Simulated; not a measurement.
# Trilayer TiSeS: surface electronic structure, part 3 of 3

Aim: the bands that angle-resolved photoemission would see on trilayer TiSeS, and the vacuum level.

DFT, LDA, plane-wave PAW, default files, scalar-relativistic.

So far, work function, upper face (eV): step 3 (relaxing the atoms) 5.71; step 4 (bands by layer) 5.71.

### Step 5. Maps in the surface zone

Analysers record intensity over the zone at fixed energy, so the same weights are taken on a square grid of wave vectors.

input.yaml reads:

```yaml
crystal:
  lattice:
    - [3.4882679801, 0.0, 0.0]
    - [-1.74413399, 3.0209286859, 0.0]
    - [0.0, 0.0, 30.2840966127]
  atoms:
    - { symbol: Se, position: [0.6666666667, 0.3333333333, 0.7222750935] }
    - { symbol: Ti, position: [0.3333333333, 0.6666666667, 0.6709870757] }
    - { symbol: S, position: [0.0, 0.0, 0.6285865266] }
    - { symbol: Se, position: [0.6666666667, 0.3333333333, 0.5465522562] }
    - { symbol: Ti, position: [0.3333333333, 0.6666666667, 0.495730571] }
    - { symbol: S, position: [0.0, 0.0, 0.4532175979] }
    - { symbol: Se, position: [0.6666666667, 0.3333333333, 0.3714459878] }
    - { symbol: Ti, position: [0.3333333333, 0.6666666667, 0.3202142442] }
    - { symbol: S, position: [0.0, 0.0, 0.2781088401] }
kpoints:
  mp_grid: { grid: [12, 12, 1] }
scf:
  occupations: { method: fermi_dirac, width: 0.05 }
  n_extra_bands: 11
hamiltonian:
  xc: lda
  pseudopotentials: { kind: paw }
output:
  forces: true
  write_potential: true
  volumetric_format: []
  eigenstates:
    kpoints:
      - [0.2838241, -0.2621386, 0.0]
      - [0.3554417, -0.2979474, 0.0]
      - [0.4270593, -0.3337561, 0.0]
      - [0.4986769, -0.3695649, 0.0]
      - [-0.4297055, -0.4053737, 0.0]
      - [-0.3580879, -0.4411825, 0.0]
      # [... 115 more points ...]
      - [-0.0716176, 0.0358088, 0.0]
      - [0.0, 0.0, 0.0]
    e_range: [-3.0, 1.5]
    unfold:
      supercell_matrix: [[1, 0, 0], [0, 1, 0], [0, 0, 1]]
      layers:
        axis: 3
        edges: [0.146026, 0.35002, 0.427703, 0.572681, 0.649786, 0.854357]
efield:
  axis: 3
  dipole_correction: true
```

Started as:

```sh
> dft run input.yaml --threads 4 --pin off --max-ram 8192MiB --backend cpu --events-out ev --progress --plain --runs-dir out
```

It took 1.7 min on 4 threads of Arm Neoverse V1, shared host; peak memory 1.6 GiB; 6.7 min of CPU time.

A(k, E = +0.00 eV), top over kx and ky. Zero: Fermi level; centre [0, 0, 0]; axes [1, 0, 0], [0, 1, 0].

Values in eV⁻¹, 12 rows by 16 columns, each cell a mean:
```
0.33 0.27 0.18 0.13 0.11 0.12 0.20 0.63 0.63 0.20 0.12 0.11 0.13 0.18 0.27 0.33
0.21 0.16 0.13 0.11 0.10 0.11 0.21 0.71 0.71 0.21 0.11 0.10 0.11 0.13 0.16 0.21
0.39 0.39 0.28 0.16 0.12 0.12 0.19 0.58 0.58 0.19 0.12 0.12 0.16 0.28 0.39 0.39
0.36 0.70 0.89 0.59 0.27 0.17 0.19 0.35 0.35 0.19 0.17 0.27 0.59 0.89 0.70 0.36
0.14 0.19 0.35 0.61 0.55 0.34 0.29 0.43 0.43 0.29 0.34 0.55 0.61 0.35 0.19 0.14
0.10 0.11 0.13 0.18 0.24 0.29 0.62 1.46 1.46 0.62 0.29 0.24 0.18 0.13 0.11 0.10
0.10 0.11 0.13 0.18 0.24 0.29 0.62 1.46 1.46 0.62 0.29 0.24 0.18 0.13 0.11 0.10
0.14 0.19 0.35 0.61 0.55 0.34 0.29 0.43 0.43 0.29 0.34 0.55 0.61 0.35 0.19 0.14
0.36 0.70 0.89 0.59 0.27 0.17 0.19 0.35 0.35 0.19 0.17 0.27 0.59 0.89 0.70 0.36
0.39 0.39 0.28 0.16 0.12 0.12 0.19 0.58 0.58 0.19 0.12 0.12 0.16 0.28 0.39 0.39
0.21 0.16 0.13 0.11 0.10 0.11 0.21 0.71 0.71 0.21 0.11 0.10 0.11 0.13 0.16 0.21
0.33 0.27 0.18 0.13 0.11 0.12 0.20 0.63 0.63 0.20 0.12 0.11 0.13 0.18 0.27 0.33
```
Columns: kx (Å⁻¹) from -1.29 to 1.29; rows upwards: ky (Å⁻¹) from -1.29 to 1.29.

A(k, E = -0.50 eV), top over kx and ky. Zero: Fermi level; centre [0, 0, 0]; axes [1, 0, 0], [0, 1, 0].

Ten even steps from '_' (0.06 eV⁻¹) to '@' (1.85 eV⁻¹):
```
::______________________________________::
..______________________________________..
..______________________________________..
::______________________________________::
::______________________________________::
..__________________..__________________..
__________________::--::__________________
____________....::::--::::....____________
____________::--::==%%==::--::____________
____________..--##@@##@@##--..____________
____________..::**##..##**::..____________
____________..--##@@##@@##--..____________
____________::--::==%%==::--::____________
____________....::::--::::....____________
__________________::--::__________________
..__________________..__________________..
::______________________________________::
::______________________________________::
..______________________________________..
..______________________________________..
::______________________________________::
```
Columns: kx (Å⁻¹) from -1.29 to 1.29; rows upwards: ky (Å⁻¹) from -1.29 to 1.29.

Levels are drawn here with a half width of 0.15 eV, so heights of A(k,E) don't compare between steps with other widths.

In the map at +0.00 eV the intensity peaks 0.00 Å⁻¹ from the map's centre (the map runs past the first zone), and 11 % of the points pass 30 % of that peak; the grid step of 0.13 Å⁻¹ is coarse against sharp contours.

### Step 6. Summary of results

```json
{"work function": "5.71 eV (other face 5.66 eV)", "Ti 3d centre of the filled part above −10 eV, from the plotted curve, middle": "-2.81 eV"}
```

What this shows: The Fermi level of trilayer TiSeS lies 5.71 eV (other face 5.66 eV) below the vacuum. At 21.2 eV the valence spectrum has its highest listed peaks within 10.8 eV at 1.6 eV (Se 4p), 3.0 eV (mixed, Ti 3d leading) and 4.8 eV (mixed, Se 4p leading). At 1486.7 eV the valence spectrum has its highest listed peaks within 13 eV at 1.6 eV (Se 4p), 3.0 eV (Se 4p), 4.0 eV (Se 4p), 4.8 eV (Se 4p) and 12.3 eV (Se 4s). The shell named is the one with most of the intensity, cross sections included, not always the one with most states there. In the main run, from 1486.7 eV towards hard X-rays the Se 4s share grows by 17 points, as its cross section falls more slowly with photon energy than those of the shells it gains on. The run has no spin polarisation and ends without a clear gap; magnetic or distorted states weren't searched for. The structure comes from a computed Materials Project entry, not from a measurement. The in-plane lattice is the parent's, not this functional's own. Small or evenly spaced maxima in the DOS and spectra can be ripples of the k-mesh.

[Logs are printed without paths, hosts, clocks, repeated set-up lines and the standing remarks that a program may print on its own settings, such as how far it seeks lower states.]

[Hosts, paths, dates, database ids (printed as entryN), source tags and the programs' standing remarks are cut or masked in the printed files.]

[Maps of the electrostatic potential energy from the program leave out the sawtooth potential of an applied field or a dipole correction, so their vacuum need not be flat; work functions include it.]
